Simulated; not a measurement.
## A frame of amorphous polyoxymethylene (as short chains C9O8H20) from 400 K (111 atoms) under strain

How stiff is a frame of amorphous polyoxymethylene (as short chains C9O8H20) from 400 K (111 atoms), and how do its levels respond to strain?

Program: an electronic-structure code. Level of theory: Kohn-Sham DFT, PBE+D4, PAW (set soft_2), plane waves. Results are calculated unless marked as measured.

## 1. Starting point

The cell holds 111 atoms: 27 C, 24 O and 60 H. Its edges and angles: a = 10.111 Å, b = 10.111 Å, c = 10.111 Å, α = 90.0°, β = 90.0°, γ = 90.0°. 3 polyoxymethylene chains of 7 units with methyl end groups placed at random, at 1.24 g/cm³; overlaps pushed apart, then 20 ps at 800 K with MMFF94 bonds, angles, torsions, charges and radii (Halgren, J. Comput. Chem. 17, 490 (1996)) in harmonic and 12-6 forms. Snapshot after 30 ps at 400 K and fixed volume.

Limits known from the start: The network of contacts between molecules at the start is that of the classical potential that made the cell, and needn't be the one that DFT or experiment would give. Sampling is at Γ alone.

## 2. Single point at the start

The forces at the start show how far the geometry lies from a minimum of this functional.

input.yaml reads:

```yaml
crystal:
  lattice:
    - [10.1109, 0.0, 0.0]
    - [0.0, 10.1109, 0.0]
    - [0.0, 0.0, 10.1109]
  atoms:
    - { symbol: C, position: [0.31786, 0.08971, 0.58675] }
    - { symbol: O, position: [0.36098, 0.20039, 0.51208] }
    - { symbol: C, position: [0.27054, 0.31214, 0.51797] }
    - { symbol: O, position: [0.33993, 0.42639, 0.56739] }
    - { symbol: C, position: [0.25762, 0.53713, 0.53199] }
    - { symbol: O, position: [0.24922, 0.56571, 0.39784] }
    - { symbol: C, position: [0.3717, 0.61823, 0.3445] }
    - { symbol: O, position: [0.35883, 0.63518, 0.20802] }
    - { symbol: C, position: [0.48421, 0.66159, 0.14941] }
    - { symbol: O, position: [0.56282, 0.54351, 0.12035] }
    - { symbol: C, position: [0.48231, 0.4392, 0.05781] }
    - { symbol: O, position: [0.56931, 0.33812, 0.01978] }
    - { symbol: C, position: [0.60018, 0.25856, 0.12676] }
    - { symbol: O, position: [0.50035, 0.16129, 0.13042] }
    - { symbol: C, position: [0.51313, 0.10024, 0.25586] }
    - { symbol: O, position: [0.62637, 0.02416, 0.25548] }
    - { symbol: C, position: [0.63377, 0.96592, 0.38497] }
    - { symbol: H, position: [0.27208, 0.11724, 0.67567] }
    - { symbol: H, position: [0.24725, 0.0372, 0.5346] }
    - { symbol: H, position: [0.39991, 0.02216, 0.59533] }
    - { symbol: H, position: [0.23184, 0.33417, 0.41978] }
    - { symbol: H, position: [0.19476, 0.29409, 0.59771] }
    - { symbol: H, position: [0.296, 0.6245, 0.58788] }
    - { symbol: H, position: [0.16309, 0.52457, 0.57325] }
    - { symbol: H, position: [0.43495, 0.53851, 0.36442] }
    - { symbol: H, position: [0.39023, 0.71139, 0.40255] }
    - { symbol: H, position: [0.47597, 0.72694, 0.05956] }
    - { symbol: H, position: [0.53222, 0.71928, 0.23182] }
    - { symbol: H, position: [0.40029, 0.41279, 0.12208] }
    - { symbol: H, position: [0.43759, 0.48496, 0.96683] }
    - { symbol: H, position: [0.61671, 0.31535, 0.2175] }
    - { symbol: H, position: [0.69028, 0.20642, 0.10933] }
    - { symbol: H, position: [0.51363, 0.16732, 0.33569] }
    - { symbol: H, position: [0.42921, 0.02789, 0.26581] }
    - { symbol: H, position: [0.55017, 0.89534, 0.4044] }
    - { symbol: H, position: [0.7288, 0.92025, 0.3927] }
    - { symbol: H, position: [0.63578, 0.05112, 0.45658] }
    - { symbol: C, position: [0.974, 0.14375, 0.64859] }
    - { symbol: O, position: [0.00762, 0.14657, 0.51263] }
    - { symbol: C, position: [0.93683, 0.24264, 0.44329] }
    - { symbol: O, position: [0.98417, 0.37667, 0.4776] }
    - { symbol: C, position: [0.93356, 0.46015, 0.36677] }
    - { symbol: O, position: [0.79789, 0.45723, 0.34021] }
    - { symbol: C, position: [0.73195, 0.50067, 0.45408] }
    - { symbol: O, position: [0.76527, 0.63282, 0.47309] }
    - { symbol: C, position: [0.72125, 0.66852, 0.60132] }
    - { symbol: O, position: [0.58219, 0.66627, 0.59903] }
    - { symbol: C, position: [0.52921, 0.6499, 0.72697] }
    - { symbol: O, position: [0.60874, 0.72491, 0.81379] }
    - { symbol: C, position: [0.56186, 0.85433, 0.83365] }
    - { symbol: O, position: [0.66964, 0.9227, 0.88707] }
    - { symbol: C, position: [0.64871, 0.06275, 0.86188] }
    - { symbol: O, position: [0.65729, 0.08496, 0.72733] }
    - { symbol: C, position: [0.58715, 0.20593, 0.69904] }
    - { symbol: H, position: [0.86929, 0.13494, 0.65857] }
    - { symbol: H, position: [0.02134, 0.06541, 0.69346] }
    - { symbol: H, position: [0.99015, 0.23548, 0.69867] }
    - { symbol: H, position: [0.95225, 0.21707, 0.34203] }
    - { symbol: H, position: [0.8327, 0.225, 0.46604] }
    - { symbol: H, position: [0.96443, 0.55805, 0.37755] }
    - { symbol: H, position: [0.97152, 0.40328, 0.28056] }
    - { symbol: H, position: [0.63313, 0.48603, 0.4295] }
    - { symbol: H, position: [0.75024, 0.43952, 0.54237] }
    - { symbol: H, position: [0.76743, 0.60063, 0.67233] }
    - { symbol: H, position: [0.75947, 0.76216, 0.62242] }
    - { symbol: H, position: [0.42312, 0.67436, 0.73796] }
    - { symbol: H, position: [0.54414, 0.5537, 0.74779] }
    - { symbol: H, position: [0.53568, 0.89098, 0.73659] }
    - { symbol: H, position: [0.49113, 0.84839, 0.9051] }
    - { symbol: H, position: [0.73296, 0.11331, 0.88844] }
    - { symbol: H, position: [0.55424, 0.10855, 0.90502] }
    - { symbol: H, position: [0.63526, 0.28597, 0.74659] }
    - { symbol: H, position: [0.48578, 0.21088, 0.73518] }
    - { symbol: H, position: [0.58162, 0.23325, 0.59047] }
    - { symbol: C, position: [0.04458, 0.79755, 0.71323] }
    - { symbol: O, position: [0.17136, 0.75288, 0.77064] }
    - { symbol: C, position: [0.19591, 0.83184, 0.87896] }
    - { symbol: O, position: [0.27566, 0.93394, 0.83915] }
    [... 27 atom lines left out ...]
    - { symbol: H, position: [0.80828, 0.74792, 0.97668] }
    - { symbol: H, position: [0.79819, 0.84285, 0.21894] }
    - { symbol: H, position: [0.84411, 0.94358, 0.08348] }
    - { symbol: H, position: [0.91501, 0.85144, 0.4007] }
    - { symbol: H, position: [0.0881, 0.93815, 0.40064] }
    - { symbol: H, position: [0.06089, 0.77742, 0.32059] }
kpoints:
  mp_grid: { grid: [1, 1, 1] }
hamiltonian:
  xc: pbe
  dispersion: d4
scf:
  occupations: { method: fermi_dirac, width: 0.025 }
output:
  forces: true
```

Run with:

```sh
$ dft run input.yaml --threads 4 --pin off --max-ram 8192MiB --backend cpu --events-out ev --progress --plain --runs-dir out
```

The log of the run:

```text
[...]
Pseudopotentials: kind: paw
Pseudopotential: C, paw, valence charge 4, recommended cutoff 420 eV (normal), C.paw
Pseudopotential: O, paw, valence charge 6, recommended cutoff 420 eV (normal), O.paw
Pseudopotential: H, paw, valence charge 1, recommended cutoff 420 eV (normal), H.paw
[... 5 lines on functional and potentials left out ...]
Crystal: 111 atoms, lattice volume = 1033.640 Å³
Basis set: ecut = 420 eV, 20197 PW (Γ), exchange–correlation on 144×144×144 points (8 copies of the dense FFT grid, shifted against one another)
Bands: 267, of which v1, the nominal top of the filled ones, is band 156 counted from 1 (155 counted from 0)
Symmetry: 1 space group operations
Space group: P1 (ITA 1), of the structure as read, at distance tolerance 1.0e-4 Å
k-points: 1
[... 7 lines on functional and potentials left out ...]
Initial density: superposition of atomic densities (neutral atoms: chi_scale 0, normalization atom), corrected by the library's trained network
Initial wavefunctions: pseudopotential atomic-orbital guess
[...]
SCF iter   1: F=—  HF=-21331.647690 eV  |F-HF|=—  |Δ(HF+E_count)|=         —  Δρ=5.84e-3  dr2=2.97e-1  ethr=1.77e-3  ⟨swp⟩=6.0  Hψ=1222  notcnv=0  defer=8
preconditioner: auto → Resta (q_TF=auto, 2.235 Å⁻¹)  ε∞=2.4  [insulator: Δε(μ)=5.291 eV  Ē_g=17.107 eV  σ=0.025 eV  W_gap=1.00  n_scr=178 (ndim 8)  ℏωp=20.4 eV  f_vac=0.227  D(μ)=0.00/eV (n_scr^D=0)  ε∞_Penn≈2.4]
SCF iter   2: F=—  HF=-21331.602002 eV  |F-HF|=—  |Δ(HF+E_count)|=   4.57e-2  Δρ=2.93e-3  dr2=6.76e-2  ethr=9.53e-5  ⟨swp⟩=2.0  Hψ=346  notcnv=0  defer=106
SCF iter   3: F=—  HF=-21331.607965 eV  |F-HF|=—  |Δ(HF+E_count)|=   5.96e-3  Δρ=1.21e-3  dr2=1.58e-2  ethr=2.17e-5  ⟨swp⟩=3.0  Hψ=295  notcnv=0  defer=19
automatic band count: iteration 3 solves 180 bands in place of 267: the levels show a gap, and the empty bands left out lie too high to hold charge; the band table lists the bands solved (type scf.n_extra_bands for more)
SCF iter   4: F=—  HF=-21331.607146 eV  |F-HF|=—  |Δ(HF+E_count)|=   8.19e-4  Δρ=3.53e-4  dr2=1.61e-3  ethr=5.06e-6  ⟨swp⟩=2.0  Hψ=322  notcnv=0  defer=19
SCF iter   5: F=—  HF=-21331.607475 eV  |F-HF|=—  |Δ(HF+E_count)|=   3.30e-4  Δρ=1.31e-4  dr2=2.18e-4  ethr=5.17e-7  ⟨swp⟩=2.0  Hψ=303  notcnv=0  defer=19
SCF iter   6: F=—  HF=-21331.607520 eV  |F-HF|=—  |Δ(HF+E_count)|=   4.51e-5  Δρ=5.72e-5  dr2=2.92e-5  ethr=6.98e-8  ⟨swp⟩=2.0  Hψ=313  notcnv=0  defer=19
SCF iter   7: F=—  HF=-21331.608733 eV  |F-HF|=—  |Δ(HF+E_count)|=   1.21e-3  Δρ=2.70e-5  dr2=6.15e-6  ethr=9.36e-9  ⟨swp⟩=2.0  Hψ=334  notcnv=0  defer=19
SCF iter   8: F=—  HF=-21331.608733 eV  |F-HF|=—  |Δ(HF+E_count)|=   2.20e-7  Δρ=5.89e-6  dr2=3.82e-7  ethr=1.97e-9  ⟨swp⟩=2.0  Hψ=313  notcnv=0  defer=19
SCF iter   9: F=-21331.608734 eV  HF=-21331.608734 eV  |F-HF|=1.11e-8  |Δ(HF+E_count)|=   2.70e-7  Δρ=2.78e-6  dr2=7.43e-8  ethr=3.21e-11  ⟨swp⟩=5.0  Hψ=616  notcnv=0
SCF 1 converged in 9 iterations: F = -21331.608734 eV  dr2 = 7.43e-8
[...]
SCF converged after 9 iterations
Free energy (F): -21331.608734 eV
Harris-Foulkes:  -21331.608734 eV  (|F-HF|=1.11e-8)
Internal energy: -21331.608734 eV  (E = F + TS)
E sigma→0 (E₀):  -21331.608734 eV
Fermi energy:    2.464196 eV
--- Per-component energies (eV) ---
[...]
Σ components = -21331.608734   (vs F -21331.608734, Δ=0.00e0)
--- Forces (eV/Å), atoms counted from 1 ---
  atom   1  C      1.33995932     0.59724812    -0.90813964
  atom   2  O     -0.74662093     1.65799687    -0.23065711
  atom   3  C      0.75969803    -1.21811690     1.71419183
  atom   4  O     -0.03709010     0.24477256    -1.04191260
[...]
atom 111  H      0.18440944    -0.18393199    -0.13263366
  max |Σ_I F_I| component: 2.43e-4 eV/Å
```

The job ended after 9 s (4 threads of Arm Neoverse V1, shared host; peak memory 1.1 GiB).

The r.m.s. force at the start is 1.1 eV/Å.

[end of part 1 of 4]

[Logs are printed without paths, hosts, clocks, repeated set-up lines and the standing remarks that a program may print on its own settings, such as how far it seeks lower states.]

[Hosts, paths, dates, database ids (printed as entryN), source tags and the programs' standing remarks are cut or masked in the printed files.]

[The MMFF94 radii named for the starting cell were scaled by 0.96; in molecules described by MMFF94, hydrogen bound to N, O or S took a small fixed 12-6 site in their place.]
